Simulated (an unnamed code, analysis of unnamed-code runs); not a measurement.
# Y_La under the (101) surface of LaS2: energy against depth, part 2 of 3

Question: does neutral Y_La prefer the (101) surface of LaS2 or the inside, and by how much? The same defect is put at one site in each of several layers from the top towards the middle of one slab. Model: a cell of 48 host atoms with 1 La taken out and 1 Y put in.

unnamed code; plane-wave PAW DFT, PBE; a slab with vacuum, neutral defects.

So far. Step 2 (The clean slab): On a dense mesh the slab's energy differs by under 1 meV an atom, so the sampling is kept; the layers are compared at one sampling, where most of this error should cancel, which was not tested. Step 3 (Does the supercell reconstruct?): Atoms end at most 0.00 Å from the small cell's positions, so the small cell's structure is at least a local minimum.

### Step 4. The defect, layer by layer

Level of this step: plane-wave PAW DFT, PBE, periodic cell with vacuum; relaxation of a neutral defect in a slab (unnamed code).

Each layer's defect is relaxed from random displacements. Layer 1 is shown in full.

The input, layer1_M0.relax/input.yaml:

```yaml
crystal:
  lattice:
    - [8.287682, 0.0, 0.0]
    - [0.0, 11.623603, 0.0]
    - [0.0, 0.0, 24.0]
  atoms:
    - { symbol: La, position: [0.12153219, 0.83607631, 0.3583434] }
    - { symbol: La, position: [0.12475089, 0.32460546, 0.60480603] }
    - { symbol: La, position: [0.3872278, 0.93679463, 0.52900543] }
    - { symbol: La, position: [0.38866118, 0.42472181, 0.29208609] }
    - { symbol: La, position: [0.36855759, 0.14713023, 0.38799609] }
    - { symbol: La, position: [0.37078869, 0.6488384, 0.64907999] }
    - { symbol: La, position: [0.13987258, 0.06268586, 0.70391508] }
    - { symbol: La, position: [0.12202018, 0.58624183, 0.48632061] }
    - { symbol: S, position: [0.14703487, 0.06558209, 0.58405143] }
    - { symbol: S, position: [0.14020931, 0.59091377, 0.3141045] }
    - { symbol: S, position: [0.63787909, 0.54210094, 0.2297059] }
    - { symbol: S, position: [0.35837397, 0.21754652, 0.51329716] }
    - { symbol: S, position: [0.39213856, 0.8911707, 0.69047016] }
    - { symbol: S, position: [0.38441873, 0.44202716, 0.41870637] }
    - { symbol: S, position: [0.01908554, 0.31847883, 0.46446113] }
    - { symbol: S, position: [-0.11183198, 0.9572494, 0.77198317] }
    - { symbol: S, position: [0.12362158, 0.00822469, 0.44119556] }
    - { symbol: S, position: [0.12154484, 0.51555453, 0.6845484] }
    - { symbol: S, position: [0.37219502, 0.73806983, 0.43746467] }
    - { symbol: S, position: [0.38207406, 0.23505382, 0.67780373] }
    - { symbol: S, position: [0.3721002, 0.95947436, 0.31354186] }
    - { symbol: S, position: [0.36879269, 0.49256607, 0.55913404] }
    - { symbol: S, position: [0.12950594, 0.25755665, 0.3180559] }
    - { symbol: S, position: [0.1254967, 0.76406047, 0.57005128] }
    - { symbol: La, position: [0.62156052, 0.8360419, 0.35834758] }
    - { symbol: La, position: [0.62475531, 0.32461741, 0.60481829] }
    - { symbol: La, position: [0.88721956, 0.93681969, 0.52897985] }
    - { symbol: La, position: [0.88869865, 0.42485438, 0.29213716] }
    - { symbol: La, position: [0.86854551, 0.14712576, 0.3879649] }
    - { symbol: La, position: [0.87080787, 0.64884494, 0.6490452] }
    - { symbol: "Y", position: [0.63986159, 0.06270783, 0.70391401] }
    - { symbol: La, position: [0.62198599, 0.58622705, 0.48630273] }
    - { symbol: S, position: [0.64697899, 0.06558236, 0.5840841] }
    - { symbol: S, position: [0.64000778, 0.59089053, 0.31407766] }
    - { symbol: S, position: [1.13782628, 0.54216847, 0.22972463] }
    - { symbol: S, position: [0.85828567, 0.21754359, 0.51331712] }
    - { symbol: S, position: [0.89216096, 0.89110429, 0.69048359] }
    - { symbol: S, position: [0.88458571, 0.44209726, 0.41874323] }
    - { symbol: S, position: [0.51909027, 0.31852336, 0.46444736] }
    - { symbol: S, position: [0.38813731, 0.95734594, 0.77197683] }
    - { symbol: S, position: [0.62364137, 0.00817982, 0.44120388] }
    - { symbol: S, position: [0.62157773, 0.51558833, 0.68456283] }
    - { symbol: S, position: [0.87222635, 0.73807455, 0.43748788] }
    - { symbol: S, position: [0.88211239, 0.23499415, 0.67783795] }
    - { symbol: S, position: [0.87207244, 0.95947746, 0.3135227] }
    - { symbol: S, position: [0.86877596, 0.49251965, 0.55913508] }
    - { symbol: S, position: [0.62956001, 0.25756237, 0.31808715] }
    - { symbol: S, position: [0.62561608, 0.76403602, 0.57000643] }
basis:
  ecutwfc: 420
  xc_grid: 2
hamiltonian:
  xc: pbe
kpoints:
  mp_grid: { grid: [2, 2, 1] }
scf:
  occupations: { method: fermi_dirac, width: 0.01 }
  max_iter: 100
output:
  forces: true
relax:
  f_tol: 0.03
  max_steps: 90
  random_displacement: { amplitude: 0.05, seed: 1631 }
```

Started as:

```sh
$ dft run input.yaml --threads 4 --pin off --max-ram 15073MiB --backend cpu --events-out ev --progress --plain --runs-dir out
```

Numbers of over 12 decimals in the logs are rounded to 6 here.

The log of the run:

```text
[...]
Crystal: 48 atoms, lattice volume = 2311.985 Å³
Basis set: ecut = 420 eV, 45181 PW (Γ), exchange–correlation on 120×160×324 points (8 copies of the dense FFT grid, shifted against one another)
Bands: 232, of which v1, the nominal top of the filled ones, is band 184 counted from 1 (183 counted from 0)
Symmetry: 1 space group operations
k-points: 4
[...]
SCF iter   1: F=—  HF=-126547.995855 eV  |F-HF|=—  |Δ(HF+E_count)|=         —  Δρ=2.63e-3  dr2=5.79e-1  ethr=1.77e-3  ⟨swp⟩=8.5  Hψ=4132  notcnv=0  defer=110
[...]
SCF iter   7: F=-126547.982110 eV  HF=-126547.982111 eV  |F-HF|=1.10e-6  |Δ(HF+E_count)|=   1.18e-5  Δρ=1.05e-5  dr2=5.41e-6  ethr=6.11e-9  ⟨swp⟩=5.0  Hψ=3186  notcnv=0
SCF 1 converged in 7 iterations: F = -126547.982110 eV  dr2 = 5.41e-6
[...]
relax step   1: F+E_penalty+E_count = -126547.98211025 eV  Δ(F+E_penalty+E_count) = +0.000e0 eV  max|allowed force component| = 6.571e-1 eV/Å  Δτ_max = 0.0000 Å  (7 SCF iters, dr2 threshold 2.25e-5 eV, accepted)
[...]
relax step   2: F+E_penalty+E_count = -126548.21439243 eV  Δ(F+E_penalty+E_count) = -2.323e-1 eV  max|allowed force component| = 1.022e0 eV/Å  Δτ_max = 0.1949 Å  (7 SCF iters, dr2 threshold 2.70e-5 eV, accepted)
[...]
relax step   4: F+E_penalty+E_count = -126548.55882286 eV  Δ(F+E_penalty+E_count) = -2.500e-2 eV  max|allowed force component| = 1.614e-1 eV/Å  Δτ_max = 0.0426 Å  (6 SCF iters, dr2 threshold 2.87e-6 eV, accepted)
[...]
relax step   6: F+E_penalty+E_count = -126548.57588935 eV  Δ(F+E_penalty+E_count) = -1.707e-2 eV  max|allowed force component| = 4.532e-2 eV/Å  Δτ_max = 0.0305 Å  (9 SCF iters, accepted)
[...]
relax step   8: F+E_penalty+E_count = -126548.57715956 eV  Δ(F+E_penalty+E_count) = -1.270e-3 eV  max|allowed force component| = 4.460e-2 eV/Å  Δτ_max = 0.0306 Å  (8 SCF iters, accepted)
[...]
relax step   9: F+E_penalty+E_count = -126548.57771373 eV  Δ(F+E_penalty+E_count) = -5.542e-4 eV  max|allowed force component| = 6.493e-3 eV/Å  Δτ_max = 0.0092 Å  (6 SCF iters, accepted)
SCF converged after 6 iterations
Free energy (F): -126548.577714 eV
[...]
Internal energy: -126548.577714 eV  (E = F + TS)
E sigma→0 (E₀):  -126548.577714 eV
Fermi energy:    1.868097 eV
[...]
--- Forces (eV/Å), atoms counted from 1 ---
  atom   1  La     0.00079188    -0.00057894     0.00296451
  atom   2  La     0.00011486    -0.00146915     0.00172318
  [... 4 atoms left out ...]
  atom   7  La    -0.00140989    -0.00196155    -0.00240648
  [... 5 atoms left out ...]
  atom  13  S      0.00109859    -0.00143155     0.00540088
  [... 2 atoms left out ...]
  atom  16  S     -0.00398348     0.00125768     0.00202105
  [... 3 atoms left out ...]
  atom  20  S     -0.00115288     0.00069557     0.00016165
  [... 5 atoms left out ...]
  atom  26  La    -0.00305583    -0.00343832    -0.00084273
  [... 4 atoms left out ...]
  atom  31  Y      0.00430553    -0.00503435     0.00109620
  [... 1 atom left out ...]
  atom  33  S      0.00195226     0.00105656    -0.00452118
  [... 3 atoms left out ...]
  atom  37  S     -0.00052603     0.00334124     0.00189610
  [... 2 atoms left out ...]
  atom  40  S      0.00101788    -0.00049630    -0.00629666
  [... 3 atoms left out ...]
  atom  44  S      0.00437812    -0.00016878    -0.00258614
  [... 4 atoms left out ...]
  max |Σ_I F_I| component: 9.75e-5 eV/Å
--- Relaxed structure (9 steps of the walk, 7 accepted, 0 SCFs on fresh bases) ---
  F+E_penalty+E_count = -126548.57771373 eV   max|allowed force component| = 6.493e-3 eV/Å
  atoms:
    - { symbol: La, position: [0.120786, 0.835427, 0.359299] }
    - { symbol: La, position: [0.124660, 0.323585, 0.606620] }
    [... 4 atoms left out ...]
    - { symbol: La, position: [0.142667, 0.060033, 0.704157] }
    [... 5 atoms left out ...]
    - { symbol: S, position: [0.406454, 0.895042, 0.688020] }
    [... 2 atoms left out ...]
    - { symbol: S, position: [-0.129745, 0.966961, 0.767807] }
    [... 3 atoms left out ...]
    - { symbol: S, position: [0.388384, 0.230215, 0.678165] }
    [... 5 atoms left out ...]
    - { symbol: La, position: [0.625147, 0.324368, 0.606019] }
    [... 4 atoms left out ...]
    - { symbol: Y, position: [0.642321, 0.062203, 0.696987] }
    [... 1 atom left out ...]
    - { symbol: S, position: [0.645543, 0.066205, 0.583759] }
    [... 3 atoms left out ...]
    - { symbol: S, position: [0.885991, 0.895369, 0.687379] }
    [... 2 atoms left out ...]
    - { symbol: S, position: [0.409920, 0.967848, 0.768406] }
    [... 3 atoms left out ...]
    - { symbol: S, position: [0.877016, 0.230412, 0.678014] }
    [... 4 atoms left out ...]
```

Wall time 6.3 min (4 threads of Arm Neoverse V1, shared host); peak memory 11 GiB; 24 min of CPU time.

Step by step:

```csv
step,energy less that of the first step (eV),largest force component (eV/Å)
1,0.0000,0.6571
2,-0.2323,1.0216
3,-0.5517,0.2144
4,-0.5767,0.1614
5,-0.4799,0.3461
6,-0.5938,0.0453
7,-0.5868,0.0708
8,-0.5951,0.0446
9,-0.5956,0.0065
```

Relaxation steps 5, 7 were tried and not accepted.

The atoms that moved most (Å, from the sites as typed, ahead of the random displacement, the mean shift of all atoms taken out):

```
atom      dx      dy      dz  length
 S40   0.181   0.121  -0.095   0.237
 S16  -0.148   0.112  -0.109   0.215
 Y31   0.021  -0.007  -0.175   0.177
 S13   0.119   0.044  -0.068   0.144
 S37  -0.051   0.049  -0.084   0.109
 S20   0.053  -0.057   0.000   0.078
 S44  -0.042  -0.054  -0.005   0.069
 La7   0.024  -0.032  -0.003   0.040
```

Neighbours of Y31 at the end:

| atom | distance (Å) |
| --- | --- |
| S33 | 2.718 |
| S13 | 2.765 |
| S16 | 2.772 |
| S44 | 2.795 |
| S40 | 2.802 |
| S37 | 2.809 |
| S20 | 2.906 |
| La26 | 3.751 |

All relaxations:

| layer | depth (Å) | moment (μB) | outcome | structures computed | largest displacement from the input (Å) | time |
| --- | --- | --- | --- | --- | --- | --- |
| 1 | 1.63 | 0 | converged | 9 | 0.24 | 6.3 min |
| 2 | 2.95 | 0 | converged | 8 | 0.22 | 5.8 min |
| 3 | 4.01 | 0 | converged | 7 | 0.23 | 4.8 min |
| 4 | 5.83 | 0 | converged | 8 | 0.17 | 5.8 min |

The relaxation ends 12 meV an atom lower than the displaced start, with a largest force component of 0.0065 eV/Å.

(Part 2 of 3 ends here.)

[Logs are printed without paths, hosts, clocks, repeated set-up lines and the standing remarks that a program may print on its own settings, such as how far it seeks lower states.]

[Hosts, paths, dates, database ids (printed as entryN), source tags and the programs' standing remarks are cut or masked in the printed files.]

[Maps of the electrostatic potential energy from the unnamed code leave out the sawtooth potential of an applied field or a dipole correction, so their vacuum need not be flat.]
